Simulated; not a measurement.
# Fe2B: which magnetic order is lowest

Wanted: the moments of Fe2B and the energy of each order that was tried.

Calculated with an electronic-structure code; PBEsol; plane-wave spin-polarised DFT, collinear, default PAW files, self-consistent single point.

**Measured values to reproduce.**

For Fe2B, tetragonal CuAl2-type (quoted from earlier experiment), “Structural transformation and magnetic properties of (Fe0.7Co0.3)2B alloys doped with 5d elements: A combined first-principles and experimental study” (2021, arxiv:2104.13724) quotes earlier work: moment (total moment per 3d atom) about 1.9 μB [rounded literature value quoted in introduction; per 3d atom, temperature not stated].

Most raw output is cut from this account.

The database entry behind the starting cell differs from later determinations by our own check (0.1 to 0.3 % short, probably kX units), so it need not match the best structure at ambient conditions.

In doubt: warnings of the run leave room for a lower electronic state (step 3), so energies may not be the lowest and differences between runs may mislead.

## Step 1: Set-up

The structure is tetragonal, space group I4/mcm (No. 140). The conventional cell has a = 5.099 Å, b = 5.099 Å, c = 4.240 Å, α = 90.00°, β = 90.00°, γ = 90.00°. Nearest to Fe lie 4 B at 2.18 Å and 3 Fe at 2.41 to 2.43 Å. Nearest to B lie 2 B at 2.12 Å and 8 Fe at 2.18 Å. Farther neighbours are not listed.

## Step 2: Start 1: ferro ++++

The first start has every moment pointing the same way.

The input, input.yaml:

```yaml
crystal:
  lattice:
    - [-2.5495, 2.5495, 2.12]
    - [2.5495, -2.5495, 2.12]
    - [2.5495, 2.5495, -2.12]
  atoms:
    - { symbol: Fe, position: [0.167, 0.667, 0.834], spin: 2.8 }
    - { symbol: Fe, position: [0.333, 0.167, 0.5], spin: 2.8 }
    - { symbol: Fe, position: [0.833, 0.333, 0.166], spin: 2.8 }
    - { symbol: Fe, position: [0.667, 0.833, 0.5], spin: 2.8 }
    - { symbol: B, position: [0.75, 0.75, 0.0] }
    - { symbol: B, position: [0.25, 0.25, 0.0] }
magnetization:
  spin_polarized: true
kpoints:
  mp_grid: { grid: [10, 10, 10] }
hamiltonian:
  xc: pbesol
scf:
  occupations: { method: fermi_dirac, width: 0.1 }
  lower_state_search: "off"
checkpoint:
  write: ground.run
  compress: false
  write_wavefunctions: false
  write_every: 100000
output:
  write_density: true
  write_potential: true
  elf: true
  volumetric_format: npy
```

Started as:

```console
> dft run input.yaml --threads 4 --pin off --max-ram 8192MiB --backend cpu --events-out ev --progress --plain --runs-dir out
```

Elapsed: 8.3 s, on 4 threads of Intel Xeon Platinum 8488C (Sapphire Rapids), shared host; peak memory 0.73 GiB; 31 s of CPU time.

Site moment by atom:

```
atom  site moment (μB)
 Fe1              1.87
 Fe2              1.87
 Fe3              1.87
 Fe4              1.87
  B5             -0.11
  B6             -0.11
```

The run ends ferromagnetic, with moments up to 1.87 μB.

Spin density in the ab plane of the conventional cell at fractional z = 0.000, with atoms of Fe within 0.2 Å of it.

Ten even steps from '_' (0.0 e/Å³) to '@' (4.1 e/Å³), each cell a mean:
```
________....________________
______::##**..______________
______::##++..________....__
________....________::**++..
____________________::##**..
______________________....__
____________________________
__::==::____________________
__==@@++____________________
__..==::________..--::______
________________==@@++______
________________::++::______
____________________________
```
Columns run along a (5.1 Å), rows up along b (5.1 Å), edges of the conventional cell, whose origin can differ from the input's. Atoms in or near the plane, at fractional coordinates: Fe at (0.67, 0.17), Fe at (0.17, 0.33), Fe at (0.33, 0.83), Fe at (0.83, 0.67).

Valence density in the ab plane of the conventional cell at fractional z = 0.000, with atoms of Fe within 0.2 Å of it. It is the smooth field of the valence electrons, not physical close to the nuclei.

Values in e/Å³, 13 rows by 14 columns, each cell a mean:
```
 0  0  1  2  5  5  1  0  0  0  0  0  0  0
 0  0  1  7 22 19  4  1  0  0  0  0  0  0
 0  0  1  6 21 18  4  0  0  0  1  3  3  1
 0  0  0  1  4  4  1  0  0  1  6 19 17  4
 1  0  0  0  0  1  0  0  0  1  7 23 20  5
 0  0  0  0  0  0  0  0  0  1  2  6  5  2
 0  1  2  1  0  0  0  0  0  0  0  1  1  0
 1  7 14  8  2  0  0  0  0  0  0  0  0  0
 2 13 29 16  3  0  0  0  1  1  1  0  0  0
 1  6 12  7  1  0  0  1  5 11  6  1  0  0
 0  1  1  1  0  0  0  2 13 29 16  3  0  0
 0  0  0  0  0  0  0  1  7 15  9  2  0  0
 0  0  0  0  0  0  0  1  1  2  1  1  0  0
```
Columns run along a (5.1 Å), rows up along b (5.1 Å), edges of the conventional cell, whose origin can differ from the input's. Atoms in or near the plane, at fractional coordinates: Fe at (0.67, 0.17), Fe at (0.17, 0.33), Fe at (0.33, 0.83), Fe at (0.83, 0.67).

ELF in the ab plane of the conventional cell at fractional z = 0.000, with atoms of Fe within 0.2 Å of it. It is the smooth field of the valence electrons, not physical close to the nuclei.

Values, 13 rows by 14 columns, each cell a mean:
```
0.53 0.43 0.25 0.29 0.44 0.41 0.28 0.26 0.27 0.22 0.22 0.29 0.40 0.50
0.41 0.32 0.22 0.48 0.75 0.71 0.41 0.20 0.29 0.28 0.21 0.20 0.23 0.32
0.24 0.26 0.20 0.47 0.74 0.71 0.40 0.18 0.25 0.20 0.25 0.36 0.35 0.23
0.18 0.25 0.19 0.25 0.38 0.37 0.24 0.23 0.25 0.20 0.46 0.72 0.69 0.39
0.20 0.29 0.27 0.20 0.20 0.23 0.30 0.39 0.32 0.21 0.48 0.76 0.73 0.42
0.26 0.27 0.23 0.22 0.29 0.40 0.50 0.53 0.43 0.23 0.29 0.46 0.44 0.30
0.27 0.26 0.27 0.22 0.22 0.39 0.54 0.56 0.49 0.33 0.20 0.19 0.21 0.26
0.26 0.49 0.64 0.52 0.26 0.28 0.46 0.46 0.37 0.28 0.25 0.26 0.30 0.26
0.27 0.63 0.82 0.67 0.31 0.21 0.33 0.26 0.23 0.23 0.20 0.20 0.28 0.21
0.21 0.46 0.61 0.50 0.25 0.21 0.23 0.22 0.44 0.58 0.46 0.23 0.21 0.23
0.25 0.22 0.24 0.21 0.20 0.27 0.21 0.27 0.63 0.82 0.67 0.31 0.22 0.33
0.46 0.36 0.27 0.24 0.25 0.30 0.26 0.26 0.50 0.66 0.54 0.27 0.28 0.45
0.56 0.48 0.33 0.21 0.18 0.21 0.27 0.26 0.26 0.29 0.24 0.22 0.38 0.53
```
Columns run along a (5.1 Å), rows up along b (5.1 Å), edges of the conventional cell, whose origin can differ from the input's. Atoms in or near the plane, at fractional coordinates: Fe at (0.67, 0.17), Fe at (0.17, 0.33), Fe at (0.33, 0.83), Fe at (0.83, 0.67).

## Step 3: Order 2, typed as antiferro ++−−

Opposed moments come next; the k mesh has the same density, so that energies compare.

input.yaml, the sections that differ from step 2:

```yaml
crystal:
  lattice:
    - [-2.5495, 2.5495, 2.12]
    - [2.5495, -2.5495, 2.12]
    - [2.5495, 2.5495, -2.12]
  atoms:
    - { symbol: Fe, position: [0.167, 0.667, 0.834], spin: 2.8 }
    - { symbol: Fe, position: [0.333, 0.167, 0.5], spin: 2.8 }
    - { symbol: Fe, position: [0.833, 0.333, 0.166], spin: -2.8 }
    - { symbol: Fe, position: [0.667, 0.833, 0.5], spin: -2.8 }
    - { symbol: B, position: [0.75, 0.75, 0.0] }
    - { symbol: B, position: [0.25, 0.25, 0.0] }
# magnetization, kpoints, hamiltonian, scf, checkpoint: as in step 2
# output: removed
```

Elapsed: 31 s, on 4 threads; peak memory 0.92 GiB.

Site moment by atom:

```
atom  site moment (μB)
 Fe1             0.642
 Fe2             0.642
 Fe3            -0.642
 Fe4            -0.642
  B5             0.000
  B6             0.000
```

The run ends antiferromagnetic, with moments up to 0.642 μB, 120 meV an atom above the first run in free energy.

## Step 4: Run 3 (antiferro q=(1/2,1/2,1/2) +−+−−+−+)

Wavevectors q are in fractions of the reciprocal vectors of the first cell as typed.

The cell is doubled to 12 atoms to hold this order.

input.yaml, the sections that differ from step 3:

```yaml
crystal:
  lattice:
    - [-5.099, 5.099, 4.24]
    - [0.0, 0.0, 4.24]
    - [0.0, 5.099, 0.0]
  atoms:
    - { symbol: Fe, position: [0.333, 0.667, 0.834], spin: 2.8 }
    - { symbol: Fe, position: [0.833, 0.667, 0.834], spin: -2.8 }
    - { symbol: Fe, position: [0.833, 0.167, 0.5], spin: 2.8 }
    - { symbol: Fe, position: [0.333, 0.167, 0.5], spin: -2.8 }
    - { symbol: Fe, position: [0.167, 0.333, 0.166], spin: -2.8 }
    - { symbol: Fe, position: [0.667, 0.333, 0.166], spin: 2.8 }
    - { symbol: Fe, position: [0.667, 0.833, 0.5], spin: -2.8 }
    - { symbol: Fe, position: [0.167, 0.833, 0.5], spin: 2.8 }
    - { symbol: B, position: [0.0, 0.75, 0.0] }
    - { symbol: B, position: [0.5, 0.75, 0.0] }
    - { symbol: B, position: [0.0, 0.25, 0.0] }
    - { symbol: B, position: [0.5, 0.25, 0.0] }
kpoints:
  mp_grid: { grid: [5, 10, 10] }
# magnetization, hamiltonian, scf, checkpoint: as in step 3
```

Run time: 13 s. Hardware: 4 threads; peak memory 1.2 GiB; 50 s of CPU time.

Site moment by atom:

```
atom  site moment (μB)
 Fe1              1.17
 Fe2             -1.17
 Fe3              1.17
 Fe4             -1.17
 Fe5             -1.17
 Fe6              1.17
 Fe7             -1.17
 Fe8              1.17
  B9              0.00
 B10              0.00
 B11              0.00
 B12              0.00
```

The run ends antiferromagnetic, with moments up to 1.17 μB, 94.3 meV an atom above the first run in free energy.

## Step 5: Order 4, typed as antiferro q=(0,0,1/2) +−+−−+−+

The density is converged from the given moments; the state reached depends on that start.

The cell is doubled to 12 atoms to hold this order.

This run holds the same structure in another cell (a 8.365 → 4.183 Å, b 4.240 → 4.183 Å, c 5.099 → 8.365 Å, α 90.0 → 104.9°, β 52.4 → 104.9°, γ 59.5 → 119.1°).

input.yaml, the sections that differ from step 4:

```yaml
crystal:
  lattice:
    - [-2.5495, 2.5495, 2.12]
    - [2.5495, -2.5495, 2.12]
    - [5.099, 5.099, -4.24]
  atoms:
    - { symbol: Fe, position: [0.167, 0.667, 0.417], spin: 2.8 }
    - { symbol: Fe, position: [0.167, 0.667, 0.917], spin: -2.8 }
    - { symbol: Fe, position: [0.333, 0.167, 0.25], spin: 2.8 }
    - { symbol: Fe, position: [0.333, 0.167, 0.75], spin: -2.8 }
    - { symbol: Fe, position: [0.833, 0.333, 0.083], spin: -2.8 }
    - { symbol: Fe, position: [0.833, 0.333, 0.583], spin: 2.8 }
    - { symbol: Fe, position: [0.667, 0.833, 0.25], spin: -2.8 }
    - { symbol: Fe, position: [0.667, 0.833, 0.75], spin: 2.8 }
    - { symbol: B, position: [0.75, 0.75, 0.0] }
    - { symbol: B, position: [0.75, 0.75, 0.5] }
    - { symbol: B, position: [0.25, 0.25, 0.0] }
    - { symbol: B, position: [0.25, 0.25, 0.5] }
kpoints:
  mp_grid: { grid: [10, 10, 5] }
# magnetization, hamiltonian, scf, checkpoint: as in step 4
```

Wall time 37 s (4 threads); peak memory 1.9 GiB; 2.4 min of CPU time.

The run ends antiferromagnetic, with moments up to 1.54 μB; some typed moments fell under 0.15 μB, 101 meV an atom above the first run in free energy.

## Step 6: Start 5: antiferro q=(0,1/2,0) +−+−+−+−

A self-consistent run from these starting moments shows which magnetic state they lead to.

The cell is doubled to 12 atoms to hold this order.

This run holds the same structure in another cell (b 4.183 → 8.365 Å, c 8.365 → 4.183 Å).

input.yaml, the sections that differ from step 5:

```yaml
crystal:
  lattice:
    - [-2.5495, 2.5495, 2.12]
    - [5.099, -5.099, 4.24]
    - [2.5495, 2.5495, -2.12]
  atoms:
    - { symbol: Fe, position: [0.167, 0.3335, 0.834], spin: 2.8 }
    - { symbol: Fe, position: [0.167, 0.8335, 0.834], spin: -2.8 }
    - { symbol: Fe, position: [0.333, 0.0835, 0.5], spin: 2.8 }
    - { symbol: Fe, position: [0.333, 0.5835, 0.5], spin: -2.8 }
    - { symbol: Fe, position: [0.833, 0.1665, 0.166], spin: 2.8 }
    - { symbol: Fe, position: [0.833, 0.6665, 0.166], spin: -2.8 }
    - { symbol: Fe, position: [0.667, 0.4165, 0.5], spin: 2.8 }
    - { symbol: Fe, position: [0.667, 0.9165, 0.5], spin: -2.8 }
    - { symbol: B, position: [0.75, 0.375, 0.0] }
    - { symbol: B, position: [0.75, 0.875, 0.0] }
    - { symbol: B, position: [0.25, 0.125, 0.0] }
    - { symbol: B, position: [0.25, 0.625, 0.0] }
kpoints:
  mp_grid: { grid: [10, 5, 10] }
# magnetization, hamiltonian, scf, checkpoint: as in step 5
```

Run time: 61 s. Hardware: 4 threads; peak memory 2.9 GiB; 4 min of CPU time.

The run ends antiferromagnetic, with moments up to 1.55 μB, 68.4 meV an atom above the first run in free energy.

## Step 7: Energies of the orders

Lowest of the starts tried; no proof of the ground state; «order kept» is no where a typed moment turned over or fell under 0.15 μB. Ranking, by row:

```
                       typed order        final state  order kept  energy over the lowest (meV an atom)  energy (meV a magnetic atom)  largest moment (μB)  net moment (μB a cell)  atoms
                        ferro ++++      ferromagnetic         yes                                     0                             0                 1.87                    7.32      6
    antiferro q=(0,1/2,0) +-+-+-+-  antiferromagnetic         yes                                 68.41                         102.6                1.552                       0     12
antiferro q=(1/2,1/2,1/2) +-+--+-+  antiferromagnetic         yes                                 94.26                         141.4                1.167                       0     12
    antiferro q=(0,0,1/2) +-+--+-+  antiferromagnetic          no                                 101.1                         151.6                1.542                       0     12
                    antiferro ++--  antiferromagnetic         yes                                 120.2                         180.4                0.642                       0      6
```

## Step 8: Check by the couplings

Couplings from a run on the lowest state (constrained moments), the nearest shells, then any above a tenth of the largest J:

```
 pair  distance (Å)  mean J (meV)  range within the shell (meV)
Fe–Fe          2.41          22.4                             0
Fe–Fe          2.43          34.2                             0
Fe–Fe          2.69          19.1                             0
Fe–Fe          2.72          5.77                             0
Fe–Fe          3.80         -8.82                             0
Fe–Fe          4.00         0.620                             0
Fe–Fe          4.18         0.587                           6.1
Fe–Fe          4.24          1.43                             0
Fe–Fe          4.80          10.6                             0
```

With E = −Σ J e·e over ordered pairs, summed pair by pair out to 6.58 Å, the orders cost (meV a magnetic atom):

```
                       typed order  self-consistent  from the couplings
                        ferro ++++              0.0                 0.0
    antiferro q=(0,1/2,0) +-+-+-+-            102.6               117.7
antiferro q=(1/2,1/2,1/2) +-+--+-+            141.4               195.6
                    antiferro ++--            180.4               242.0
```

## Step 9: Summary of results

```json
{
  "lowest state found": "ferromagnetic (typed ferro ++++)",
  "largest site moment in that state": "1.87 μB",
  "net moment a cell in that state": "7.32 μB",
  "next state": "antiferromagnetic, 103 meV a magnetic atom higher"
}
```

**Reading.** Of the runs that finished, the ferromagnetic state from the start «ferro ++++» lies lowest, with moments up to 1.87 μB, 103 meV a magnetic atom below the next, an antiferromagnetic state. 1 of 5 starts lost or turned typed moments, so their energies belong to the state reached, not the one typed. The couplings rank the orders as the self-consistent runs do; the largest miss is 61.7 meV, on an order at 180 meV.

To bear in mind: Only free energies at a smearing of 0.1 eV are compared; with states at the Fermi level the differences shift at zero width. Only 5 distinct end states were reached, which is no proof of the ground state: further patterns and wavevectors are not in the ranking. Computed site moments are spin alone, inside a sphere; measured ones hold the orbital part as well. The cell is a database entry; whether it is the phase that this substance takes at low temperature was not checked, so the results belong to this structure alone. The program's own search for lower states was off in the run that this rests on.

Comparison with the measured values:

```
        quantity  measured         PBEsol
moment (Fe) (μB)       1.9  1.87 (-1.6 %)
```

Measured values from arxiv:2104.13724 (2021).

**Verdict.** The moment is off by -1.6 %. No cell relaxation is part of this session.

[Logs and program files are shortened in this print: banners, set-up blocks, solver, clock and traceback lines can be left out without a mark of their own.]

[Logs are printed without paths, hosts, clocks, repeated set-up lines and the standing remarks that a program may print on its own settings, such as how far it seeks lower states.]

[Hosts, paths, dates, database ids (printed as entryN), source tags and the programs' standing remarks are cut or masked in the printed files.]

[Where a cell is said to come from a database of computed structures, the database is the Materials Project.]
